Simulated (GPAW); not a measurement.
**MoSe2 (R3m): G0W0 on several meshes in GPAW**

How does the mesh move the gap of MoSe2 (R3m)?

Method: LDA and many-body steps on it, plane waves, in GPAW 26.7.0.

### 1. The starting structure

The structure is trigonal, space group R3m (No. 160). The conventional cell has a = 3.320 Å, b = 3.320 Å, c = 20.579 Å, α = 90.00°, β = 90.00°, γ = 120.00°. Mo has 6 Se at 2.53 Å nearest. Se has 3 Mo at 2.53 Å nearest. Se has 3 Mo at 2.53 Å nearest. Farther neighbours and most contacts between anions are not listed.

Coordinates:

```cif
data_structure
_symmetry_space_group_name_H-M 'P 1'
_symmetry_Int_Tables_number 1
_cell_length_a 7.1226
_cell_length_b 7.1226
_cell_length_c 7.1226
_cell_angle_alpha 26.956
_cell_angle_beta 26.956
_cell_angle_gamma 26.956
_cell_volume 65.49
loop_
_atom_site_label
_atom_site_type_symbol
_atom_site_fract_x
_atom_site_fract_y
_atom_site_fract_z
_atom_site_occupancy
Mo1 Mo 0.66676 0.66676 0.66676 1
Se2 Se 0.41384 0.41384 0.41384 1
Se3 Se 0.25306 0.25306 0.25306 1
```

The cell and positions are those that the Materials Project relaxed with its own functionals (PBE, PBE+U or r2SCAN), kept fixed.

### 2. Empty states on the mesh, 4×4×4 mesh, 158 bands

This step: GPAW 26.7.0; DFT, LDA, plane waves, PAW.

The sums over transitions need many empty states on a uniform mesh; this step solves for them.

Contents of run.py:

```python
import json
import numpy as np
from gpaw.mpi import world
from gpaw import GPAW

calc = GPAW('gs.gpw').fixed_density(kpts={'size': (4, 4, 4), 'gamma': True},
    parallel={'domain': 1, 'band': 1},
    txt='nscf.txt')
calc.diagonalize_full_hamiltonian(nbands=158)
calc.write('full.gpw', mode='all')
res = {}
kpts = calc.get_ibz_k_points()
res['kpts'] = kpts
res['eigenvalues'] = [calc.get_eigenvalues(kpt=k) for k in range(len(kpts))]
res['n_electrons'] = calc.get_number_of_electrons()

if world.rank == 0:
    with open('result.json', 'w') as f:
        json.dump(res, f, default=lambda x: x.tolist())
```

Started as:

```bash
$ mpirun -n 4 gpaw python run.py
```

Numbers of over 12 decimals in the logs are rounded to 6 here.

Output:

```text
Diagonalizing LCAO Hamiltonian
Converting LCAO to pw mode
convergence criteria:
- Maximum integral of absolute [eigenst]ate change: 4e-08 eV^2 / valence electron
maximum number of iterations: 100

SCF iterations
|iter     |     time |      energy | eigst |  dens |
|iter:   1|  |             | +0.40 |       |
|iter:   2|  |             | -1.29 |       |
|iter:   3|  |             | -2.65 |       |
|iter:   4|  |             | -3.96 |       |
|iter:   5|  |             | -5.01 |       |
|iter:   6|  |             | -6.15 |       |
|iter:   7|  |             | -7.06 |       |
|iter:   8|  |             | -7.79c|       |
SCF steps: 8
  __  _  _
 | _ |_)|_||  |
 |__||  | ||/\| - 26.7.0

Input parameters:
  mode=PW(ecut=450.000000),
  convergence={'density': 1e-06, 'bands': -3},
  gpts=array([35, 35, 35]),
  kpts=MonkhorstPack(size=(4, 4, 4), gamma=True),
  maxiter=100,
  nbands=20,
  occupations=Occupations(name='fermi-dirac', width=0.001, fixmagmom=False),
  parallel={'domain': 1, 'band': 1},
  xc=XC(name='LDA')
Matrix size: 1420x1420
# Writing to full.gpw (mode='all')
  [... matrices ...]

timing:  # [seconds]
  Total: 19.709  # ━━━━━━━━━━━━━━━━━━━━━━━━━━━━━━━━━━━━━━━━━━━━━━━━━━━━━━━━━━
```

It took 28 s on 4 MPI ranks of Arm Neoverse V1, shared host; peak memory 1.6 GiB.

This step gave:

```
gap                                                           : 1.306 eV
k of the valence top                                          : 0.5, 0.5, 0.5
k of the conduction bottom                                    : 0.25, 0, 0
least direct gap                                              : 2.019 eV
k points computed                                             : 13
lowest point of the top converged band, above the valence top : 87.3038 eV
```

On this mesh the gap is 1.306 eV.

### 3. 4×4×4

Now the one-shot GW correction: screening in the RPA, then the self-energy of the levels asked for.

This step: G0W0 on LDA, plane waves, PAW.

Contents of run.py:

```python
import json
import numpy as np
from gpaw.mpi import world
from gpaw.response.g0w0 import G0W0

gw = G0W0('full.gpw',
    filename='gw',
    kpts=[0, 1, 2, 12],
    bands=(11, 15),
    ecut=60,
    nbands=69,
    integrate_gamma='WS',
    ppa=True)
gw.calculate()
res = {mode: {k: v for k, v in r.items() if k != 'sigma_eskwn'}
       for mode, r in gw.all_results.items()}

if world.rank == 0:
    with open('result.json', 'w') as f:
        json.dump(res, f, default=lambda x: x.tolist())
```

Started as:

```bash
$ mpirun -n 4 gpaw python run.py
```

Output:

```text
Using integrator: PointIntegrator
FrequencyGridDescriptor(from 0.000+0.000j to 0.000+27.211j eV, 2 points)
Nonperiodic BCs:  [False False False]
Using integrator: PointIntegrator
FrequencyGridDescriptor(from 0.000+0.000j to 0.000+27.211j eV, 2 points)
Nonperiodic BCs:  [False False False]
  ___  _ _ _
 |   || | | |
 | | || | | |
 |__ ||_____|
 |___|

BZ k-points: Symmetries present (total): 6

  [... matrices ...]
64 k-points: 4 x 4 x 4 Monkhorst-Pack grid + [1/8,1/8,1/8]
13 k-points in the irreducible part of the Brillouin zone
       k-points in crystal coordinates                weights
   0:     0.00000000    0.00000000    0.00000000          1/64
   1:     0.25000000    0.00000000   -0.25000000          6/64
   2:     0.25000000    0.00000000    0.00000000          6/64
   3:     0.25000000    0.25000000   -0.25000000          6/64
   4:     0.25000000    0.25000000    0.00000000          6/64
   5:     0.25000000    0.25000000    0.25000000          2/64
   6:     0.50000000    0.00000000    0.00000000          3/64
   7:     0.50000000    0.25000000   -0.25000000          6/64
   8:     0.50000000    0.25000000    0.00000000         12/64
   9:     0.50000000    0.25000000    0.25000000          6/64
          ...
  12:     0.50000000    0.50000000    0.50000000          1/64

Distributing spins, k-points and bands (1 x 4 x 4) over 4 processes
Number of blocks: 1

Quasi particle states:
k-points (IBZ indices): [0, 1, 2, 12]
Band range: (11, 15)
  [... matrices ...]
Computational parameters:
Plane wave cut-off: 60 eV
Number of bands: 69
Coulomb cutoff: None
Broadening: 0.1 eV

fxc modes: GW
Kernel: RPA
Using Godby-Needs plasmon-pole approximation:
  Fitting energy: i*E0, E0 = 1.000 Hartree
Summing all q:

Calculating screened Coulomb potential
No Coulomb truncation
FrequencyGridDescriptor(from 0.000+0.000j to 0.000+27.211j eV, 2 points)
Removing empty qpoint cache files...

Calculating chi0 body with:
    Ground state adapter containing:
    Number of spins: 1
    Number of kpoints: 64
    Number of irreducible kpoints: 13
    Number of completely occupied states: 13
    Number of partially occupied states: 13
    Occupied states memory: 8.504868 M / cpu

    Linear response parametrization:
    q_c: [0.0, 0.0, 0.0]
    Number of frequency points: 2
    Planewave cutoff: 60.0
    Number of bands: 69
    Number of planewaves: 69
    Broadening (eta): 1e-06
    comm.size: 4
    kncomm.size: 4
    blockcomm.size: 1

    Memory estimate of potentially large arrays:
        chi0_wGG: 0.145294 M / cpu
Integrating chi0 body.

Symmetries of q_c:
    Direct symmetries (Uq -> q): 6
    Indirect symmetries (TUq -> q): 6
In total 12 allowed symmetries.

  [... matrices ...]
13 groups of equivalent kpoints. 79.6875% reduction.

Integral kind: response function
Integrating chi0 head and wings.

Symmetries of q_c:
    Direct symmetries (Uq -> q): 6
    Indirect symmetries (TUq -> q): 6
In total 12 allowed symmetries.

  [... matrices ...]
13 groups of equivalent kpoints. 79.6875% reduction.

Integral kind: response function wings

Calculating chi0 body with:
    Ground state adapter containing:
    Number of spins: 1
    Number of kpoints: 64
    Number of irreducible kpoints: 13
    Number of completely occupied states: 13
    Number of partially occupied states: 13
    Occupied states memory: 8.504868 M / cpu

[... the further q-points ...]

Results:
f:      Occupation numbers
eps:     KS-eigenvalues [eV]
vxc:     KS vxc [eV]
exx:     Exact exchange [eV]
sigma:   Self-energies [eV]
dsigma:  Self-energy derivatives
Z:       Renormalization factors
qp:      QP-energies [eV]

k-point 0 (0): (0.000, 0.000, 0.000)                GW
band       f     eps     vxc     exx   sigma  dsigma       Z      qp
                                                                   GW
  11   1.000   5.796 -15.666 -17.623   2.143  -0.257   0.796   5.944
  12   1.000   6.043 -17.430 -18.065   1.398  -0.282   0.780   6.638
  13   0.000   9.405 -18.516 -13.860  -3.080  -0.266   0.790  10.649
  14   0.000   9.405 -18.516 -13.860  -3.080  -0.266   0.790  10.649

k-point 1 (1): (0.250, 0.000, -0.250)                GW
band       f     eps     vxc     exx   sigma  dsigma       Z      qp
                                                                   GW
  11   1.000   5.036 -16.709 -18.841   2.469  -0.273   0.785   5.302
  12   1.000   6.184 -18.623 -19.081   1.383  -0.284   0.779   6.905
[...]
k-point 2 (2): (0.250, 0.000, 0.000)                GW
band       f     eps     vxc     exx   sigma  dsigma       Z      qp
                                                                   GW
[...]
k-point 3 (12): (0.500, 0.500, 0.500)                GW
band       f     eps     vxc     exx   sigma  dsigma       Z      qp
                                                                   GW
[...]
12   1.000   6.876 -19.238 -19.431   1.181  -0.283   0.780   7.646
  13   0.000   9.462 -18.578 -13.879  -3.114  -0.267   0.789  10.714
  14   0.000   9.462 -18.578 -13.879  -3.114  -0.267   0.789  10.714
```

It took 97 s on 4 MPI ranks; peak memory 1.8 GiB; 6.5 min of CPU time.

This step gave:

```yaml
g0w0_gap_on_the_mesh: 1.713 eV
least_direct_g0w0_gap_on_the_computed_points: 2.547 eV
z_at_the_valence_top: 0.7797
z_at_the_conduction_bottom: 0.7871
starting_gap_on_the_mesh: 1.306 eV
k_of_the_valence_top: 0.5, 0.5, 0.5
k_of_the_conduction_bottom: 0.25, 0, 0
```

The gap on the mesh goes from 1.31 eV to 1.71 eV, a correction of +0.41 eV.

### 4. Empty states on the mesh, 2×2×2 mesh, 79 bands

This step: DFT, LDA, plane waves, PAW.

Contents of run.py:

```python
import json
import numpy as np
from gpaw.mpi import world
from gpaw import GPAW

calc = GPAW('gs.gpw').fixed_density(kpts={'size': (2, 2, 2), 'gamma': True},
    nbands=92,
    convergence={'bands': 79},
    txt='nscf.txt')
calc.write('full.gpw', mode='all')
res = {}
kpts = calc.get_ibz_k_points()
res['kpts'] = kpts
res['eigenvalues'] = [calc.get_eigenvalues(kpt=k) for k in range(len(kpts))]
res['n_electrons'] = calc.get_number_of_electrons()

if world.rank == 0:
    with open('result.json', 'w') as f:
        json.dump(res, f, default=lambda x: x.tolist())
```

Started as:

```bash
$ mpirun -n 4 gpaw python run.py
```

Output:

```text
Diagonalizing LCAO Hamiltonian
Converting LCAO to pw mode
convergence criteria:
- Maximum integral of absolute [eigenst]ate change: 4e-08 eV^2 / valence electron
maximum number of iterations: 100

SCF iterations
|iter     |     time |      energy | eigst |  dens |
|iter:   1|  |             | +3.85 |       |
|iter:   2|  |             | +2.61 |       |
|iter:   3|  |             | +1.46 |       |
[...]
|iter:  11|  |             | -6.08 |       |
|iter:  12|  |             | -6.93 |       |
|iter:  13|  |             | -7.50c|       |
SCF steps: 13
  __  _  _
 | _ |_)|_||  |
 |__||  | ||/\| - 26.7.0

Input parameters:
  mode=PW(ecut=450.000000),
  convergence={'bands': 79},
  gpts=array([35, 35, 35]),
  kpts=MonkhorstPack(size=(2, 2, 2), gamma=True),
  maxiter=100,
  nbands=92,
  occupations=Occupations(name='fermi-dirac', width=0.001, fixmagmom=False),
  parallel={},
  xc=XC(name='LDA')
# Writing to full.gpw (mode='all')
  [... matrices ...]

timing:  # [seconds]
  Total: 0.030  # ━━━━━━━━━━━━━━━━━━━━━━━━━━━━━━━━━━━━━━━━━━━━━━━━━━━━━━━━━━━
```

Elapsed: 13 s, on 4 MPI ranks; peak memory 0.91 GiB; 53 s of CPU time.

This step gave:

```yaml
gap: 1.554 eV
k_of_the_valence_top: 0.5, 0.5, 0.5
k_of_the_conduction_bottom: 0.5, 0.5, 0
least_direct_gap: 2.448 eV
k_points_computed: 4
lowest_point_of_the_top_converged_band_above_the_valence_top: 49.06 eV
```

On this mesh the gap is 1.554 eV.

### 5. 2×2×2

This step: G0W0 on LDA, plane waves, PAW.

Contents of run.py:

```python
import json
import numpy as np
from gpaw.mpi import world
from gpaw.response.g0w0 import G0W0

gw = G0W0('full.gpw',
    filename='gw',
    kpts=[0, 2, 3],
    bands=(11, 15),
    ecut=60,
    nbands=69,
    integrate_gamma='WS',
    ppa=True)
gw.calculate()
res = {mode: {k: v for k, v in r.items() if k != 'sigma_eskwn'}
       for mode, r in gw.all_results.items()}

if world.rank == 0:
    with open('result.json', 'w') as f:
        json.dump(res, f, default=lambda x: x.tolist())
```

Started as:

```bash
$ mpirun -n 4 gpaw python run.py
```

Output:

```text
Using integrator: PointIntegrator
FrequencyGridDescriptor(from 0.000+0.000j to 0.000+27.211j eV, 2 points)
Nonperiodic BCs:  [False False False]
Using integrator: PointIntegrator
FrequencyGridDescriptor(from 0.000+0.000j to 0.000+27.211j eV, 2 points)
Nonperiodic BCs:  [False False False]
  ___  _ _ _
 |   || | | |
 | | || | | |
 |__ ||_____|
 |___|

BZ k-points: Symmetries present (total): 6

  [... matrices ...]
8 k-points: 2 x 2 x 2 Monkhorst-Pack grid + [1/4,1/4,1/4]
4 k-points in the irreducible part of the Brillouin zone
       k-points in crystal coordinates                weights
   0:     0.00000000    0.00000000    0.00000000          1/8
   1:     0.50000000    0.00000000    0.00000000          3/8
   2:     0.50000000    0.50000000    0.00000000          3/8
   3:     0.50000000    0.50000000    0.50000000          1/8

Distributing spins, k-points and bands (1 x 3 x 4) over 4 processes
Number of blocks: 1

Quasi particle states:
k-points (IBZ indices): [0, 2, 3]
Band range: (11, 15)
  [... matrices ...]
Computational parameters:
Plane wave cut-off: 60 eV
Number of bands: 69
Coulomb cutoff: None
Broadening: 0.1 eV

fxc modes: GW
Kernel: RPA
Using Godby-Needs plasmon-pole approximation:
  Fitting energy: i*E0, E0 = 1.000 Hartree
Summing all q:

Calculating screened Coulomb potential
No Coulomb truncation
FrequencyGridDescriptor(from 0.000+0.000j to 0.000+27.211j eV, 2 points)
Removing empty qpoint cache files...

Calculating chi0 body with:
    Ground state adapter containing:
    Number of spins: 1
    Number of kpoints: 8
    Number of irreducible kpoints: 4
    Number of completely occupied states: 13
    Number of partially occupied states: 13
    Occupied states memory: 8.504868 M / cpu

    Linear response parametrization:
    q_c: [0.0, 0.0, 0.0]
[...]
chi0_wGG: 0.145294 M / cpu
Integrating chi0 body.

Symmetries of q_c:
    Direct symmetries (Uq -> q): 6
    Indirect symmetries (TUq -> q): 6
In total 12 allowed symmetries.

  [... matrices ...]
4 groups of equivalent kpoints. 50.0% reduction.

Integral kind: response function
Integrating chi0 head and wings.

Symmetries of q_c:
    Direct symmetries (Uq -> q): 6
    Indirect symmetries (TUq -> q): 6
In total 12 allowed symmetries.

  [... matrices ...]
4 groups of equivalent kpoints. 50.0% reduction.

Integral kind: response function wings

Calculating chi0 body with:
    Ground state adapter containing:
    Number of spins: 1
    Number of kpoints: 8
    Number of irreducible kpoints: 4
    Number of completely occupied states: 13
    Number of partially occupied states: 13
    Occupied states memory: 8.504868 M / cpu

    Linear response parametrization:
[... the further q-points ...]

Results:
f:      Occupation numbers
eps:     KS-eigenvalues [eV]
vxc:     KS vxc [eV]
exx:     Exact exchange [eV]
sigma:   Self-energies [eV]
dsigma:  Self-energy derivatives
Z:       Renormalization factors
qp:      QP-energies [eV]

k-point 0 (0): (0.000, 0.000, 0.000)                GW
band       f     eps     vxc     exx   sigma  dsigma       Z      qp
                                                                   GW
  11   1.000   5.796 -15.666 -18.109   2.512  -0.252   0.799   5.850
  12   1.000   6.043 -17.430 -18.904   2.069  -0.277   0.783   6.509
  13   0.000   9.405 -18.516 -13.569  -3.310  -0.262   0.792  10.701
[...]
k-point 1 (2): (0.500, 0.500, 0.000)                GW
band       f     eps     vxc     exx   sigma  dsigma       Z      qp
                                                                   GW
[...]
k-point 2 (3): (0.500, 0.500, 0.500)                GW
band       f     eps     vxc     exx   sigma  dsigma       Z      qp
                                                                   GW
[...]
13   0.000   9.462 -18.578 -13.605  -3.326  -0.263   0.792  10.767
  14   0.000   9.462 -18.578 -13.605  -3.326  -0.263   0.792  10.767
```

The job ended after 11 s (4 MPI ranks; peak memory 1.3 GiB).

This step gave:

```
G0W0 gap on the points computed              : 2.743 eV
least direct G0W0 gap on the computed points : 3.251 eV
Z at the valence top                         : 0.7827
Z at the conduction bottom                   : 0.7721
starting gap on the mesh                     : 1.554 eV
k of the valence top                         : 0.5, 0.5, 0.5
k of the conduction bottom                   : 0.5, 0.5, 0
```

Against G0W0 in GPAW (4×4×4 mesh, 69 bands, screening to 60 eV, Godby-Needs plasmon pole), the gap moves by +1.030 eV.

### 6. The runs together

Times are wall times on 4 MPI ranks of Arm Neoverse V1, shared host, good to a factor of about two.

| run | mesh | bands | screening cutoff (eV) | DFT gap (eV) | gap on the mesh (eV) | direct (eV) | time |
| --- | --- | --- | --- | --- | --- | --- | --- |
| 4×4×4 | 4×4×4 | 69 | 60 | 1.306 | 1.713 | 2.547 | 97 s |
| 2×2×2 | 2×2×2 | 69 | 60 | 1.554 | 2.743 | 3.251 | 11 s |

### 7. Outcome

- 4×4×4: 1.713 eV
- 2×2×2: 2.743 eV
- known limits: not at the basis limit; no spin-orbit coupling; coarse k mesh

In words: 2×2×2: +1.030 eV against 4×4×4, +0.248 eV of it in the start. Bands and cutoff are finite, so the gap is not at the basis limit. The miss can reach some tenths of an eV and take either sign; the mesh is an error of its own. These stock PAW sets were not made for GW; the filled d or f shell of Se lies in the frozen core, which bears on start and correction. A denser mesh or path gives a starting gap of 1.13 eV: the GW mesh misses a band edge, so its gaps are not the fundamental one. The many-body steps are scalar-relativistic: spin-orbit coupling is not in them.

[Paths, hosts, dates, memory and timing lines, banners, echoed tables and standing remarks are left out of the program output.]

[Logs are printed without paths, hosts, clocks, repeated set-up lines and the standing remarks that a program may print on its own settings, such as how far it seeks lower states.]

[Runs of the session that timed out or met a known fault of the program may be left out.]

[Hosts, paths, dates, database ids (printed as entryN), source tags and the programs' standing remarks are cut or masked in the printed files.]
